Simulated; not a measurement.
# Static dielectric constant and longitudinal phonon frequencies of tetragonal SiO₂ (I-42d) for fields normal to the c axis

## Problem

An ionic crystal reflects strongly between each transverse frequency and the longitudinal frequency above it. Anyone who wants the infrared reflection bands of a crystal, or its response to a slow electric field, therefore needs more than the transverse frequencies. The structure here is tetragonal SiO₂ with space group I-42d, not quartz. It serves as an ordered model of β-cristobalite and is not an established bulk phase, so the results describe a hypothetical crystal. Four infrared-active modes are polarised along a chosen direction normal to the c axis.

The data are computed, apart from the constants. The starting structure came from the Crystallography Open Database; its listing there is not taken as evidence that such a crystal has been made. Frequencies are given as wavenumbers. The plain symbol Ω is the cell volume, while Ω_j with an index is the ionic plasma frequency of mode j.

| quantity | symbol | value | unit | origin |
| --- | --- | --- | --- | --- |
| volume of the primitive cell | Ω | 88.322 | Å³ | computed [1] |
| electronic dielectric constant along this axis | ε_∞ | 2.214 | – | computed [1] |
| transverse frequency of polar mode 1 | ω_1 | 134.4 | cm⁻¹ | computed [1] |
| oscillator strength of mode 1, the squared mode charge (Σ Z* e/√M)² | S_1 | 0.00326 | e²/u | computed [1] |
| transverse frequency of polar mode 2 | ω_2 | 452.1 | cm⁻¹ | computed [1] |
| oscillator strength of mode 2, the squared mode charge (Σ Z* e/√M)² | S_2 | 0.3011 | e²/u | computed [1] |
| transverse frequency of polar mode 3 | ω_3 | 781.3 | cm⁻¹ | computed [1] |
| oscillator strength of mode 3, the squared mode charge (Σ Z* e/√M)² | S_3 | 0.1345 | e²/u | computed [1] |
| transverse frequency of polar mode 4 | ω_4 | 1097 | cm⁻¹ | computed [1] |
| oscillator strength of mode 4, the squared mode charge (Σ Z* e/√M)² | S_4 | 1.207 | e²/u | computed [1] |

[1] Computed: unnamed code, DFT LDA, scalar-relativistic, plane waves, PseudoDojo norm-conserving pseudopotentials.

Constants: e = 1.6022×10⁻¹⁹ C; u = 1.6605×10⁻²⁷ kg; e^2/4πε_0 = 14.4 eV Å; c = 2.9979×10⁸ m/s.

The runs behind the computed values (settings):

| task | program | k mesh | cutoff | occupations | volume an atom (Å³) | gap on the mesh (eV) |
| --- | --- | --- | --- | --- | --- | --- |
| phonons by linear response | unnamed code | 8×8×8 | 1142.88 eV | fixed | 14.720 | 5.83 |

1. Derive ε(ω) for this direction and find the static dielectric constant. Which mode contributes most to it?
2. Estimate the longitudinal frequency of the strongest mode as if the other three were absent.
3. Find all four longitudinal frequencies with the modes sharing one field, and check them against the static constant.
4. How large is the error of treating each mode by itself, and what determines its sign?

## Solution

### Oscillators in a common field

For small, undamped vibrations in a cell of fixed shape, the amplitude Q_j of a polar mode obeys

Q̈_j = −ω_j² Q_j + p_j E

where p_j is the mode charge and E the macroscopic field. The mode adds p_j Q_j/Ω to the polarisation. The electrons are taken to follow at once, which gives the constant background ε∞. For a field of frequency ω the amplitude is p_j E/(ω_j² − ω²), so

ε(ω) = ε∞ + Σ_j Ω_j²/(ω_j² − ω²)

Ω_j² = S_j e²/(ε₀ Ω u)

with S_j the squared mode charge in e²/u. To obtain Ω_j² in cm⁻², the constants are collected in one factor:

K = e²/[ε₀ u Å³ (2πc)²]

K = 4π × 14.4 × 1.6022×10⁻¹⁹ / (1.6605×10⁻²⁷ × 10⁻²⁰) / (2π × 2.9979×10⁸ × 100)²

K = 4.9210×10⁷ cm⁻² Å³ u/e²

Here 1.6022×10⁻¹⁹ turns eV into J, 10⁻²⁰ turns Å² into m², and the factor 100 turns m⁻¹ into cm⁻¹. With Ω_j² = K S_j/Ω,

Ω₁² = 4.9210×10⁷ × 0.00326/88.322 = 1816 cm⁻²

Ω₂² = 4.9210×10⁷ × 0.3011/88.322 = 1.678×10⁵ cm⁻²

Ω₃² = 4.9210×10⁷ × 0.1345/88.322 = 74940 cm⁻²

Ω₄² = 4.9210×10⁷ × 1.207/88.322 = 6.725×10⁵ cm⁻²

### The static constant

At ω = 0,

ε(0) = ε∞ + Σ_j Ω_j²/ω_j²

ε(0) = 2.214 + 1816/134.4² + 1.678×10⁵/452.1² + 74940/781.3² + 6.725×10⁵/1097² = 3.817

The four lattice terms are 0.101, 0.821, 0.123 and 0.559; the sum was taken before they were rounded. Mode 2 contributes most, although mode 4 has four times its strength, because each strength is divided by the squared frequency. The lowest mode matters little here: lowering its frequency by 10 % at fixed strength would add only about 0.02.

### The strongest mode alone

In a longitudinal wave without free charge the displacement field D vanishes while E does not, so ε(ω) = 0. If only one mode is kept,

ω_L² = ω² + Ω_j²/ε∞

For mode 4 this gives

ω_L4(alone) = √(1097² + 6.725×10⁵/2.214) = 1228 cm⁻¹

### Four modes, four zeros

Between neighbouring transverse frequencies ε(ω) rises from −∞ to +∞, and above the highest it rises from −∞ towards ε∞. There is thus exactly one zero above each transverse frequency and, for the lower three, below the next. Trial values of ω in the full sum give these brackets:

ε(ω) a little below and above each zero (arithmetic):

| zero | ω below (cm⁻¹) | ε | ω above (cm⁻¹) | ε |
| --- | --- | --- | --- | --- |
| 1 | 135.63 | −1.6574 | 136.69 | 0.88657 |
| 2 | 505.93 | −0.12619 | 509.93 | 0.11710 |
| 3 | 795.10 | −0.44874 | 799.10 | 0.35122 |
| 4 | 1238.4 | −0.031096 | 1242.4 | 0.030121 |

Each bracket is halved repeatedly, keeping the half in which ε changes sign, until the printed digits no longer change. The zeros are

ω_L1 = 136.2 cm⁻¹

ω_L2 = 507.9 cm⁻¹

ω_L3 = 797.1 cm⁻¹

ω_L4 = 1240 cm⁻¹

Written through its zeros and poles, ε(ω) is ε∞ Π (ω_L² − ω²)/(ω_j² − ω²). At ω = 0 this is the generalised Lyddane-Sachs-Teller relation:

ε(0) = ε∞ Π (ω_L/ω_j)²

2.214 × (136.2/134.4 × 507.9/452.1 × 797.1/781.3 × 1240/1097)² = 3.816

This agrees with the direct sum within the rounding of the zeros.

The widest reflection band runs from 1097 to 1240 cm⁻¹, and the next widest from 452.1 to 507.9 cm⁻¹. Damping, absent here, would round their edges.

### What the shared field changes

| quantity | model | reference value | unit | model less reference |
| --- | --- | --- | --- | --- |
| strongest mode taken alone, against the diagonalisation of the dynamical matrix with the macroscopic field (longitudinal mode next above it) | 1228 | 1241 (a) | cm⁻¹ | −13 (−1.0 %) |
| highest zero of ε(ω), against the diagonalisation of the dynamical matrix with the macroscopic field | 1240 | 1241 (a) | cm⁻¹ | −1.0 (−0.1 %) |
| static dielectric constant, against the relaxed-ion tensor of the same run | 3.817 | 3.817 (a) | – | 0 (+0.0 %) |

(a) Full calculation, as in [1].

The reference is the same LDA calculation, with the macroscopic field included in its dynamical matrix. The lines for the static constant and the highest zero repeat equivalent mathematics, so they check units and bookkeeping. Only the isolated-mode line tests an approximation.

That estimate lies about 1 % below the zero found from the same data. The sign follows from writing the exact condition for mode 4 as

ω_L4² = ω₄² + Ω₄²/ε_b

where ε_b is ε∞ plus the contributions of the other modes at ω_L4. All three lie lower in frequency, respond out of phase with the field and make ε_b smaller than ε∞. The restoring field is therefore less screened, and the isolated estimate must be too low.

For mode 2 the error has the other sign. Modes 3 and 4 lie above it and add to the screening. Their terms Ω_j²/(ω_j² − ω²), taken at ω_L2, come to about 0.9 together, while mode 1 subtracts very little. The background is then about 3.1 instead of 2.2. The isolated formula, √(ω₂² + Ω₂²/ε∞), consequently lies roughly 20 cm⁻¹ too high and overstates the rise from transverse to longitudinal frequency, about 56 cm⁻¹, by nearly 40 %. Treating modes separately is thus worse for this weaker mode than for the strongest one.

The same formula is too high by about 1 cm⁻¹ for mode 1 and about 6 cm⁻¹ for mode 3. Mode 3 has neighbours on both sides, but the screening added by the strong mode 4 outweighs what mode 2 subtracts. The sign of the error is therefore set by the net contribution of the other modes at the longitudinal frequency.

### How far the values carry over to a crystal

The values belong to the ordered I-42d model. They should not be read as those of real β-cristobalite, whose average structure is cubic. Nor do they show that the model would survive as a crystal: the phonons were calculated only at the zone centre, where no mode is unstable. Distortions with other wavevectors, which would enlarge the cell, were not tested.

No measurement enters the comparison. An LDA error of 2 % in ω₄, a plausible size for an oxide, would move the upper band edge by about 20 cm⁻¹, more than the isolated-mode error there. LDA also tends to overestimate ε∞. An excess of 5 % would raise ε(0) by about 0.1 and lower ω_L4 by about half a per cent.

The symmetry of this crystal allows piezoelectric strain. If a free specimen could be made, its static constant below the mechanical resonances would therefore be larger than that of the clamped cell treated here.

### Rule of thumb

For the highest polar mode, ω² + Ω_j²/ε∞ gives a lower bound to ω_L², and a good estimate when the lower modes are much weaker or far away. For a mode below a strong one, first add the static terms of the higher modes to ε∞. This correction fails when the next mode above is close, because its contribution is then far from static; the zeros of the full ε(ω) are needed instead.

Measured cost of this study's runs, whether or not they are used above (LDA, SiO2, 6 atoms, cutoff 1142.9 eV), all on 4 threads of Arm Neoverse N1, shared host:

| run | k-mesh | wall time |
| --- | --- | --- |
| cell relaxation | 6×6×6 | 1.9 min |
| cell relaxation | 8×8×8 | 94 s |
| DFPT phonons | 8×8×8 | 25 min |
